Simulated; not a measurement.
# How Mg3Sb2 (P-3m1) expands on warming, part 2 of 2

How much does Mg3Sb2 expand with temperature?

DFT LDA, scalar-relativistic, plane waves, PAW; PAW set soft_1.

So far. Step 2 (A first coarse run): The start is under -2.0 GPa at this level and looks like an insulator or semiconductor on this mesh.

The database entry behind the starting cell differs from later determinations by our own check (about 0.5 % long), so it need not match the best structure at ambient conditions.

### Step 4. Relaxing to small residual forces and stress

The thresholds are tightened for a last relaxation ahead of the phonons, and where mesh or smearing change with them the cell follows.

File input.yaml:

```yaml
crystal:
  lattice:
    - [4.4992304225, 0.0, 0.0]
    - [-2.2496152113, 3.8964478434, 0.0]
    - [0.0, 0.0, 7.1163183358]
  atoms:
    - { symbol: Mg, position: [0.3333333333, 0.6666666667, 0.6321459286] }
    - { symbol: Mg, position: [0.6666666667, 0.3333333333, 0.3678540714] }
    - { symbol: Mg, position: [0.0, 0.0, 0.0] }
    - { symbol: Sb, position: [0.3333333333, 0.6666666667, 0.2245403186] }
    - { symbol: Sb, position: [0.6666666667, 0.3333333333, 0.7754596814] }
kpoints:
  mp_grid: { grid: [10, 10, 6] }
hamiltonian:
  xc: lda
  pseudopotentials: { kind: paw, paw: { folder: soft_1 }, xc_functional: pbe }
scf:
  occupations: { method: gaussian, width: 0.01 }
  lower_state_search: "off"
output:
  forces: true
  stress: true
  eigenvalues: true
relax:
  adjacent_minimum: "off"
  f_tol: 0.001
  max_steps: 60
  cell: { stress_tol: 0.01 }
```

On the command line:

```sh
$ dft run input.yaml --threads 8 --pin off --max-ram 16384MiB --backend cpu --events-out ev --progress --plain --runs-dir out
```

Numbers of over 12 decimals in the logs are rounded to 6 here.

Output:

```text
[...]
Crystal: 5 atoms, lattice volume = 124.756 Å³
Basis set: ecut = 420 eV, 2429 PW (Γ)
Bands: 36, of which v1, the nominal top of the filled ones, is band 30 counted from 1 (29 counted from 0)
Symmetry: 12 space group operations
[...]
k-points: 72 of 600
[...]
cell:  # Å, volume = 124.7125 Å³
    - [4.498618, 2.8863565505104856e-11, 0]
    - [-2.249309, 3.895917, 0]
    - [0, 0, 7.115757]
  atoms:
    - { symbol: Mg, position: [0.333333, 0.666667, 0.632270] }
    - { symbol: Mg, position: [0.666667, 0.333333, 0.367730] }
    - { symbol: Mg, position: [0, 0, 0] }
    - { symbol: Sb, position: [0.333333, 0.666667, 0.224603] }
    - { symbol: Sb, position: [0.666667, 0.333333, 0.775397] }
[key lines of the parts left out:]
SCF converged after 8 iterations
Free energy (F): -18378.607443 eV
Fermi energy:    7.790463 eV
P = ⅓ Tr σ = 0.0047 GPa (0.047 kbar)
```

Run time: 7.2 s. Hardware: 8 threads of Arm Neoverse V2, shared host; peak memory 0.58 GiB.

Little changed from the start: no atom moved by 0.005 Å and no cell edge by 0.1 %.

This step gave:

```yaml
pressure: 0.004706 GPa
gap_on_the_k_mesh: 0.1153 eV
volume_per_atom: 24.94 Å³/atom
```

The residual pressure is 0.0047 GPa, small enough for phonons.

### Step 5. A new level, relaxed again

The functional, the potentials or the cutoff change, so the crystal is relaxed again at the new setting.

input.yaml, the sections that differ from step 4:

```yaml
crystal:
  lattice:
    - [4.4986178841, 0.0, 0.0]
    - [-2.2493089421, 3.8959173695, 0.0]
    - [0.0, 0.0, 7.115756609]
  atoms:
    - { symbol: Mg, position: [0.3333333333, 0.6666666667, 0.6322699665] }
    - { symbol: Mg, position: [0.6666666667, 0.3333333333, 0.3677300335] }
    - { symbol: Mg, position: [0.0, 0.0, 0.0] }
    - { symbol: Sb, position: [0.3333333333, 0.6666666667, 0.2246025596] }
    - { symbol: Sb, position: [0.6666666667, 0.3333333333, 0.7753974404] }
basis:
  ecutwfc: 320.0
# kpoints, hamiltonian, scf, output, relax: as in step 4
```

Output:

```text
Warning: basis.ecutwfc = 320 eV is below the records' recommended 420 eV, and the density's cutoff is lower with it unless basis.ecutrho_ratio is high enough to keep the records' density cutoff: compare with a run at a higher cutoff
[...]
Crystal: 5 atoms, lattice volume = 124.712 Å³
Basis set: ecut = 320 eV, 1665 PW (Γ)
[...]
cell:  # Å, volume = 124.7646 Å³
    - [4.499227, 2.8871461910066652e-11, 0]
    - [-2.249614, 3.896445, 0]
    - [0, 0, 7.116799]
  atoms:
    - { symbol: Mg, position: [0.333333, 0.666667, 0.632301] }
    - { symbol: Mg, position: [0.666667, 0.333333, 0.367699] }
    - { symbol: Mg, position: [0, 0, 0] }
    - { symbol: Sb, position: [0.333333, 0.666667, 0.224618] }
    - { symbol: Sb, position: [0.666667, 0.333333, 0.775382] }
[key lines of the parts left out:]
SCF converged after 5 iterations
Free energy (F): -18378.550481 eV
Fermi energy:    7.786853 eV
P = ⅓ Tr σ = 0.0036 GPa (0.036 kbar)
```

Wall time 5.7 s (8 threads); peak memory 0.48 GiB.

Little changed from the start: no atom moved by 0.005 Å and no cell edge by 0.1 %.

Numbers from this step:

- pressure: 0.003601 GPa
- gap on the k-mesh: 0.1152 eV
- volume per atom: 24.95 Å³/atom

The residual pressure is 0.0036 GPa, small enough for phonons.

### Step 6. The quasi-harmonic study

Thermal expansion follows from how the free energy of the vibrations (and of the electrons in a metal) changes with strain, so the program makes strained cells, their phonons and a fit in one run.

input.yaml, the sections that differ from step 5:

```yaml
crystal:
  lattice:
    - [4.4992273775, 0.0, 0.0]
    - [-2.2496136888, 3.8964452063, 0.0]
    - [0.0, 0.0, 7.1167988899]
  atoms:
    - { symbol: Mg, position: [0.3333333333, 0.6666666667, 0.6323010898] }
    - { symbol: Mg, position: [0.6666666667, 0.3333333333, 0.3676989102] }
    - { symbol: Mg, position: [0.0, 0.0, 0.0] }
    - { symbol: Sb, position: [0.3333333333, 0.6666666667, 0.2246183904] }
    - { symbol: Sb, position: [0.6666666667, 0.3333333333, 0.7753816096] }
output:
  eigenvalues: true
phonons:
  method: dfpt
  qmesh: [2, 2, 1]
  temperatures: { t_max: 800.0, t_step: 50 }
  thermal_expansion: {}
# kpoints, hamiltonian, scf, basis: as in step 5
# relax: removed
```

Output:

```text
[...]
Warning: basis.ecutrho_ratio = 4 (ecutrho = 1280 eV) is below the records' recommended 1680 eV
[...]
Crystal: 5 atoms, lattice volume = 124.765 Å³
Basis set: ecut = 320 eV, 1665 PW (Γ), exchange–correlation on 54×54×90 points (8 copies of the dense FFT grid, shifted against one another)
Bands: 36, of which v1, the nominal top of the filled ones, is band 30 counted from 1 (29 counted from 0)
Symmetry: 12 space group operations
[...]
k-points: 72 of 600
[...]
SCF iter   1: F=—  HF=-18378.787245 eV  |F-HF|=—  |Δ(HF+E_count)|=         —  Δρ=2.77e-2  dr2=1.21e0  ethr=3.10e-3  ⟨swp⟩=7.9  Hψ=12261  notcnv=0
[...]
SCF iter  10: F=-18378.550483 eV  HF=-18378.550483 eV  |F-HF|=3.64e-12  |Δ(HF+E_count)|=  9.46e-11  Δρ=1.17e-7  dr2=1.65e-11  ethr=1.00e-12  ⟨swp⟩=11.0  Hψ=12073  notcnv=0
SCF 1 converged in 10 iterations: F = -18378.550483 eV  dr2 = 1.65e-11
[...]
relax step   1: F+E_penalty+E_count = -18378.55048252 eV  Δ(F+E_penalty+E_count) = +0.000e0 eV  max|allowed force component| = 7.134e-5 eV/Å  Δτ_max = 0.0000 Å  (10 SCF iters, accepted)
[...]
SCF iter   3: F=-18378.550483 eV  HF=-18378.550483 eV  |F-HF|=3.64e-12  |Δ(HF+E_count)|=  2.91e-11  Δρ=5.45e-8  dr2=3.75e-12  ethr=1.00e-12  ⟨swp⟩=5.8  Hψ=9698  notcnv=0
SCF 2 converged in 3 iterations: F = -18378.550483 eV  dr2 = 3.75e-12
relax step   2: F+E_penalty+E_count = -18378.55048252 eV  Δ(F+E_penalty+E_count) = -9.823e-11 eV  max|allowed force component| = 6.744e-5 eV/Å  Δτ_max = 0.0000 Å  (3 SCF iters, accepted)
SCF iter   1: F=—  HF=-18378.550483 eV  |F-HF|=—  |Δ(HF+E_count)|=         —  Δρ=3.94e-7  dr2=1.89e-10  ethr=2.08e-12  ⟨swp⟩=4.0  Hψ=8440  notcnv=0
SCF iter   2: F=-18378.550483 eV  HF=-18378.550483 eV  |F-HF|=2.18e-11  |Δ(HF+E_count)|=  5.09e-11  Δρ=2.07e-7  dr2=4.56e-11  ethr=1.00e-12  ⟨swp⟩=3.3  Hψ=9759  notcnv=0
SCF 3 converged in 2 iterations: F = -18378.550483 eV  dr2 = 4.56e-11
relax step   3: F+E_penalty+E_count = -18378.55048252 eV  Δ(F+E_penalty+E_count) = -6.949e-10 eV  max|allowed force component| = 3.631e-6 eV/Å  Δτ_max = 0.0000 Å  (2 SCF iters, accepted)
SCF converged after 2 iterations
Free energy (F): -18378.550483 eV
[...]
Internal energy: -18378.550483 eV  (E = F + TS)
E sigma→0 (E₀):  -18378.550483 eV
Fermi energy:    7.786856 eV
[...]
--- Stress (GPa, compression-positive) ---
        0.003722      -0.000000      -0.000000
       -0.000000       0.003722      -0.000000
       -0.000000      -0.000000       0.003175
  P = ⅓ Tr σ = 0.0035 GPa (0.035 kbar)
--- Band table (eV; the first three rows and the last of 72) ---
  k-point 0: bands = [... 26 lower, 6.5719, 7.3067, 7.3067, 7.7300, 8.9248, 8.9672, 10.8097, 10.8097, ... 2 higher]
  k-point 1: bands = [... 26 lower, 6.6183, 6.9345, 7.2565, 7.2565, 9.0411, 9.4803, 10.6699, 10.6699, ... 2 higher]
  k-point 2: bands = [... 26 lower, 6.7459, 6.7459, 7.1171, 7.1171, 9.2605, 9.8041, 10.5038, 10.5038, ... 2 higher]
  k-point 71: bands = [... 26 lower, 3.7523, 4.3530, 6.6380, 6.6703, 9.4474, 9.5148, 10.3493, 10.4512, ... 2 higher]
── thermal expansion: 5 new cells, 5 in all ──
thermal expansion: relaxation of cell 2
thermal expansion: relaxation of cell 3
thermal expansion: relaxation of cell 4
thermal expansion: relaxation of cell 5
── thermal expansion: 3 new cells, 8 in all ──
thermal expansion: relaxation of cell 6
thermal expansion: electrons of cell 6
thermal expansion: phonons of cell 6
WARN: thermal expansion, phonons of cell 6: eigensolver did not converge (k=4): 1 band(s) unlocked after 20 sweeps at ethr=1.95e-12 eV (storage-precision floor; scheduled 1.00e-12 eV) (lowest unlocked band 35, counted from 0; max residual 2.38e-6 eV among the unlocked bands, 2.38e-6 eV over every band)
thermal expansion: relaxation of cell 7
thermal expansion: relaxation of cell 8
thermal expansion: electrons of cell 1
thermal expansion: electrons of cell 2
thermal expansion: electrons of cell 3
thermal expansion: electrons of cell 4
thermal expansion: electrons of cell 5
thermal expansion: electrons of cell 7
thermal expansion: electrons of cell 8
thermal expansion: phonons of cell 7
[...]
thermal expansion: phonons of cell 8
[...]
── thermal expansion: 10 new cells, 18 in all ──
thermal expansion: relaxation of cell 9
thermal expansion: relaxation of cell 10
thermal expansion: relaxation of cell 11
thermal expansion: relaxation of cell 12
thermal expansion: relaxation of cell 13
thermal expansion: relaxation of cell 14
thermal expansion: relaxation of cell 15
thermal expansion: relaxation of cell 16
thermal expansion: relaxation of cell 17
thermal expansion: relaxation of cell 18
thermal expansion: electrons of cell 9
thermal expansion: electrons of cell 10
thermal expansion: electrons of cell 11
thermal expansion: electrons of cell 12
thermal expansion: electrons of cell 13
thermal expansion: electrons of cell 14
thermal expansion: electrons of cell 15
thermal expansion: electrons of cell 16
thermal expansion: electrons of cell 17
thermal expansion: electrons of cell 18
thermal expansion: phonons of cell 9
[...]
thermal expansion: phonons of cell 10
[...]
thermal expansion: phonons of cell 11
[...]
thermal expansion: phonons of cell 12
[...]
thermal expansion: phonons of cell 13
[...]
WARN: thermal expansion: eigensolver_not_converged in the phonons of 8 cells: 6, 7, 8, 9, 10, 11, 12, 13
WARN: thermal expansion: phonon_interpolation_lacks_dipole_term in the phonons of 8 cells: 6, 7, 8, 9, 10, 11, 12, 13
--- Relaxed structure (3 steps of the walk, 3 accepted, 0 SCFs on fresh bases) ---
  F+E_penalty+E_count = -18378.55048252 eV   max|allowed force component| = 3.631e-6 eV/Å
  atoms:
    - { symbol: Mg, position: [0.333333, 0.666667, 0.632301] }
    - { symbol: Mg, position: [0.666667, 0.333333, 0.367699] }
    - { symbol: Mg, position: [0, 0, 0] }
    - { symbol: Sb, position: [0.333333, 0.666667, 0.224617] }
    - { symbol: Sb, position: [0.666667, 0.333333, 0.775383] }
--- Thermal expansion: 18 cells in 3 rounds, 0 GPa ---
  no lower state was looked for at cell 6: scf.lower_state_search: off
  without vibrations: a 4.49946, b 4.49946, c 7.11651 Å, V 124.7724 Å³, B 47.52 GPa
  at 0 K: a 4.50903, b 4.50903, c 7.13028 Å, V 125.5460 Å³, B 46.62 GPa
  zero-point expansion: a +0.213, b +0.213, c +0.193, V +0.620 %
      T/K        a/Å        b/Å        c/Å       V/Å³ | expansion of a, b, c, V (1e-6/K)   | that of V in the mean from 25 °C | C_P, C_V (J/mol K of the cell) | B_T, B_S (GPa)
     0.00    4.50903    4.50903    7.13028   125.5460 |    0.00    0.00    0.00    0.00 |   39.53 |     0.000     0.000 |    46.62    46.62
   100.00    4.51092    4.51092    7.13650   125.7607 |   10.24   10.24   16.93   37.40 |   50.95 |    84.898    84.412 |    45.84    46.10
   200.00    4.51695    4.51695    7.15061   126.3468 |   15.48   15.48   21.60   52.56 |   55.86 |   113.280   111.420 |    44.24    44.97
   298.15    4.52434    4.52434    7.16656   127.0433 |   17.66   17.66   23.69   59.01 |       - |   121.852   118.481 |    42.43    43.64
   350.00    4.52859    4.52859    7.17554   127.4419 |   18.57   18.57   24.67   61.81 |   60.51 |   124.448   120.200 |    41.39    42.86
   450.00    4.53740    4.53740    7.19398   128.2667 |   20.28   20.28   26.73   67.29 |   63.41 |   128.250   122.077 |    39.22    41.20
   550.00    4.54703    4.54703    7.21413   129.1725 |   22.18   22.18   29.32   73.67 |   66.55 |   131.640   123.095 |    36.80    39.35
   650.00    4.55763    4.55763    7.23652   130.1781 |   24.47   24.47   32.84   81.78 |   70.13 |   135.362   123.751 |    34.07    37.27
   750.00    4.56944    4.56944    7.26205   131.3152 |   27.42   27.42   37.93   92.78 |   74.42 |   140.059   124.247 |    30.97    34.91
   800.00    4.57591    4.57591    7.27644   131.9487 |   29.29   29.29   41.40   99.97 |   76.94 |   143.054   124.469 |    29.25    33.62
  stiffness (GPa) against the strains that keep the symmetry, 3 along the crystal's axis
    without vibrations: C11 + C12 122.67, C13 24.18, C33 86.94
  the static fit leaves 0.034 meV an atom of the energies and, of the stresses, 0.003 GPa of each cell's largest along a strain (root mean squares over the cells), whose Pulay part it has at -0.839 GPa
  vibrations' free energy: its fit leaves 0.0040 meV an atom at the most
  the electrons' free energy at temperature is in it; its fit leaves 0.0007 meV an atom at the most
  free energies summed between the sampled wave vectors
  estimated error of the fitted expansion in any direction: up to 5.972e-6/K, at 800 K (an estimate, not a bound: it was exceeded on models of known expansion)
  by sums over the sampled wave vectors an expansion of the volume parts by up to 3.41e-6/K
  by a static energy of one degree less an expansion of the volume parts by up to 0.05e-6/K
  band gaps on the cells' k-points are 0.018 to 0.202 eV
  eigensolver_not_converged in the phonons of 8 cells: 6, 7, 8, 9, 10, 11, 12, 13
  phonon_interpolation_lacks_dipole_term in the phonons of 8 cells: 6, 7, 8, 9, 10, 11, 12, 13
```

Run time: 24 min. Hardware: 8 threads; peak memory 1.8 GiB.

This step gave:

| Item | Value |
| --- | --- |
| pressure | 0.003540 GPa |
| volume expansion coefficient at 298 K | 59.01 1e-6/K |
| C_P at 298 K | 24.37 J/mol-atom/K |
| entropy at 298 K | 37.67 J/mol-atom/K |
| isothermal bulk modulus at 298 K | 42.43 GPa |
| Grüneisen parameter at 298 K | 1.617 |
| volume at 298 K | 25.41 Å³/atom |
| principal linear expansion coefficients at 298 K | 17.66, 17.66, 23.69 1e-6/K |

Strained cells of the study; zero-point energy where phonons were solved; the pressures are stresses at a fixed cutoff and can carry an offset from the finite basis. Expansion cells, by row:

| cell | \|a\| (Å) | \|b\| (Å) | \|c\| (Å) | V (Å³/atom) | E - E_lowest (meV/atom) | pressure, compression positive (GPa) | gap (eV) | zero-point energy (meV/atom) |
| --- | --- | --- | --- | --- | --- | --- | --- | --- |
| 1 | 4.499 | 4.499 | 7.117 | 24.95 | 0 | -0.833 | 0.1152 | - |
| 2 | 4.535 | 4.535 | 7.174 | 25.56 | 2.148 | -1.901 | 0.09122 | - |
| 3 | 4.464 | 4.464 | 7.06 | 24.36 | 2.29 | 0.339 | 0.1365 | - |
| 4 | 4.477 | 4.477 | 7.187 | 24.95 | 0.825 | -0.796 | 0.2015 | - |
| 5 | 4.521 | 4.521 | 7.047 | 24.95 | 0.836 | -0.872 | 0.02772 | - |
| 6 | 4.5 | 4.5 | 7.117 | 24.96 | 0.015 | -0.852 | 0.1139 | 28.36 |
| 7 | 4.523 | 4.523 | 7.153 | 25.34 | 0.928 | -1.534 | 0.09902 | 27.68 |
| 8 | 4.489 | 4.489 | 7.152 | 24.96 | 0.208 | -0.834 | 0.157 | 28.38 |
| 9 | 4.544 | 4.544 | 7.211 | 25.78 | 3.934 | -2.256 | 0.1 | 26.9 |
| 10 | 4.565 | 4.565 | 7.258 | 26.2 | 8.571 | -2.881 | 0.09171 | 26.16 |
| 11 | 4.587 | 4.587 | 7.306 | 26.63 | 14.97 | -3.462 | 0.08333 | 25.43 |
| 12 | 4.557 | 4.557 | 7.18 | 25.82 | 4.402 | -2.337 | 0.05878 | 26.8 |
| 13 | 4.574 | 4.574 | 7.337 | 26.59 | 14.58 | -3.384 | 0.1222 | 25.52 |
| 14 | 4.455 | 4.455 | 7.046 | 24.23 | 3.401 | 0.636 | 0.141 | - |
| 15 | 4.478 | 4.478 | 7.082 | 24.59 | 0.932 | -0.137 | 0.1271 | - |
| 16 | 4.62 | 4.62 | 7.376 | 27.27 | 27.27 | -4.232 | 0.0677 | - |
| 17 | 4.517 | 4.517 | 7.273 | 25.7 | 4.077 | -2.081 | 0.1838 | - |
| 18 | 4.57 | 4.57 | 7.149 | 25.86 | 5.25 | -2.415 | 0.01824 | - |

Quasi-harmonic; a, b, c are the run's own cell vectors. Expansion, by row:

| T (K) | a (Å) | b (Å) | c (Å) | alpha (deg) | beta (deg) | gamma (deg) | cell volume (Å³/cell) | alpha_a (1e-6/K) | alpha_b (1e-6/K) | alpha_c (1e-6/K) | alpha_V (1e-6/K) | C_P (J/mol-atom/K) | C_V (J/mol-atom/K) | S (J/mol-atom/K) | B_T (GPa) | B_S (GPa) | Grueneisen | extrapolation | fit error (1e-6/K) |
| --- | --- | --- | --- | --- | --- | --- | --- | --- | --- | --- | --- | --- | --- | --- | --- | --- | --- | --- | --- |
| 0 | 4.509 | 4.509 | 7.13 | 90 | 90 | 120 | 125.5 | 0 | 0 | 0 | 0 | 0 | 0 | 0 | 46.62 | 46.62 | - | 0 | 0 |
| 50 | 4.509 | 4.509 | 7.132 | 90 | 90 | 120 | 125.6 | 3.82 | 3.82 | 9.35 | 17 | 8.96 | 8.95 | 5.317 | 46.45 | 46.5 | 1.335 | 0 | 0.49 |
| 100 | 4.511 | 4.511 | 7.136 | 90 | 90 | 120 | 125.8 | 10.24 | 10.24 | 16.93 | 37.4 | 16.98 | 16.88 | 14.29 | 45.84 | 46.1 | 1.538 | 0 | 0.65 |
| 150 | 4.514 | 4.514 | 7.143 | 90 | 90 | 120 | 126 | 13.62 | 13.62 | 19.98 | 47.22 | 20.79 | 20.56 | 22 | 45.07 | 45.58 | 1.571 | 0 | 0.7 |
| 200 | 4.517 | 4.517 | 7.151 | 90 | 90 | 120 | 126.3 | 15.48 | 15.48 | 21.6 | 52.56 | 22.66 | 22.28 | 28.26 | 44.24 | 44.97 | 1.588 | 0 | 0.74 |
| 250 | 4.521 | 4.521 | 7.159 | 90 | 90 | 120 | 126.7 | 16.72 | 16.72 | 22.75 | 56.18 | 23.71 | 23.19 | 33.44 | 43.34 | 44.32 | 1.602 | 0 | 0.8 |
| 298.1 | 4.524 | 4.524 | 7.167 | 90 | 90 | 120 | 127 | 17.66 | 17.66 | 23.69 | 59.01 | 24.37 | 23.7 | 37.67 | 42.43 | 43.64 | 1.617 | 0 | 0.9 |
| 300 | 4.524 | 4.524 | 7.167 | 90 | 90 | 120 | 127.1 | 17.7 | 17.7 | 23.72 | 59.11 | 24.39 | 23.71 | 37.83 | 42.39 | 43.61 | 1.617 | 0 | 0.9 |
| 350 | 4.529 | 4.529 | 7.176 | 90 | 90 | 120 | 127.4 | 18.57 | 18.57 | 24.67 | 61.81 | 24.89 | 24.04 | 41.62 | 41.39 | 42.86 | 1.634 | 0 | 0.99 |
| 400 | 4.533 | 4.533 | 7.185 | 90 | 90 | 120 | 127.8 | 19.42 | 19.42 | 25.65 | 64.49 | 25.29 | 24.26 | 44.98 | 40.34 | 42.05 | 1.651 | 0 | 1.08 |
| 450 | 4.537 | 4.537 | 7.194 | 90 | 90 | 120 | 128.3 | 20.28 | 20.28 | 26.73 | 67.29 | 25.65 | 24.41 | 47.98 | 39.22 | 41.2 | 1.67 | 0 | 1.15 |
| 500 | 4.542 | 4.542 | 7.204 | 90 | 90 | 120 | 128.7 | 21.19 | 21.19 | 27.93 | 70.32 | 25.99 | 24.53 | 50.7 | 38.04 | 40.3 | 1.691 | 0 | 1.21 |
| 550 | 4.547 | 4.547 | 7.214 | 90 | 90 | 120 | 129.2 | 22.18 | 22.18 | 29.32 | 73.67 | 26.33 | 24.62 | 53.19 | 36.8 | 39.35 | 1.713 | 0 | 1.33 |
| 600 | 4.552 | 4.552 | 7.225 | 90 | 90 | 120 | 129.7 | 23.26 | 23.26 | 30.94 | 77.45 | 26.68 | 24.69 | 55.49 | 35.47 | 38.34 | 1.738 | 0 | 1.58 |
| 650 | 4.558 | 4.558 | 7.237 | 90 | 90 | 120 | 130.2 | 24.47 | 24.47 | 32.84 | 81.78 | 27.07 | 24.75 | 57.65 | 34.07 | 37.27 | 1.765 | 0 | 1.99 |
| 700 | 4.563 | 4.563 | 7.249 | 90 | 90 | 120 | 130.7 | 25.84 | 25.84 | 35.14 | 86.82 | 27.51 | 24.8 | 59.67 | 32.57 | 36.13 | 1.795 | 0 | 2.53 |
| 750 | 4.569 | 4.569 | 7.262 | 90 | 90 | 120 | 131.3 | 27.42 | 27.42 | 37.93 | 92.78 | 28.01 | 24.85 | 61.58 | 30.97 | 34.91 | 1.829 | 0 | 3.33 |
| 800 | 4.576 | 4.576 | 7.276 | 90 | 90 | 120 | 131.9 | 29.29 | 29.29 | 41.4 | 99.97 | 28.61 | 24.89 | 63.41 | 29.25 | 33.62 | 1.867 | 0 | 5.97 |

Table of expansion coefficient by temperature; values in 1e-6/K:

| temperature (K) | volume | principal 1 | principal 3 |
| --- | --- | --- | --- |
| 0 | 0 | 0 | 0 |
| 50 | 17 | 3.82 | 9.35 |
| 100 | 37.4 | 10.2 | 16.9 |
| 150 | 47.2 | 13.6 | 20.0 |
| 200 | 52.6 | 15.5 | 21.6 |
| 250 | 56.2 | 16.7 | 22.8 |
| 298 | 59.0 | 17.7 | 23.7 |
| 300 | 59.1 | 17.7 | 23.7 |
| 350 | 61.8 | 18.6 | 24.7 |
| 400 | 64.5 | 19.4 | 25.6 |
| 450 | 67.3 | 20.3 | 26.7 |
| 500 | 70.3 | 21.2 | 27.9 |
| 550 | 73.7 | 22.2 | 29.3 |
| 600 | 77.5 | 23.3 | 30.9 |
| 650 | 81.8 | 24.5 | 32.8 |
| 700 | 86.8 | 25.8 | 35.1 |
| 750 | 92.8 | 27.4 | 37.9 |
| 800 | 100.0 | 29.3 | 41.4 |

At 298 K the volume expansion is 59.0 × 10⁻⁶/K and B_T is 42.4 GPa.

### Step 7. What came out

```
settings of these figures                        : LDA, 320 eV, k 10×10×6, q 2×2×1
volume expansion coefficient at 298 K            : 59.01 1e-6/K
C_P at 298 K                                     : 24.37 J/mol-atom/K
entropy at 298 K                                 : 37.67 J/mol-atom/K
isothermal bulk modulus at 298 K                 : 42.43 GPa
Grüneisen parameter at 298 K                     : 1.617
volume at 298 K                                  : 25.41 Å³/atom
principal linear expansion coefficients at 298 K : 17.66, 17.66, 23.69 1e-6/K
```

Near room temperature Mg3Sb2 expands by 59.0 × 10⁻⁶/K in volume by LDA, with C_P = 24.4 J/(mol K) per mole of atoms and B_T = 42.4 GPa. At some temperatures (first at 750 K) the program's own estimate of the fit error is large against the linear coefficients, so those rows are unreliable. Between 298.15 and 800 K the bulk modulus falls by 31 % and the Grüneisen parameter grows; in this range the quasi-harmonic approximation, which lacks anharmonicity at fixed volume, tends to overshoot. C_P at room temperature is 98 % of the classical 3R an atom; C_V is 95 %, and the rest is expansion work. The log notes that a few bands missed the eigensolver's threshold in the phonon runs. The cutoff of this run lies below the one recommended for its potentials. The program warned that the phonons of some cells were interpolated without the dipole term. The PAW files were made for PBE and are used here under another functional, for which the program regenerates the frozen cores.

[Logs are printed without paths, hosts, clocks, repeated set-up lines and the standing remarks that a program may print on its own settings, such as how far it seeks lower states.]

[Hosts, paths, dates, database ids (printed as entryN), source tags and the programs' standing remarks are cut or masked in the printed files.]

[A step with changed settings may run another functional than the one named; its input shows which.]
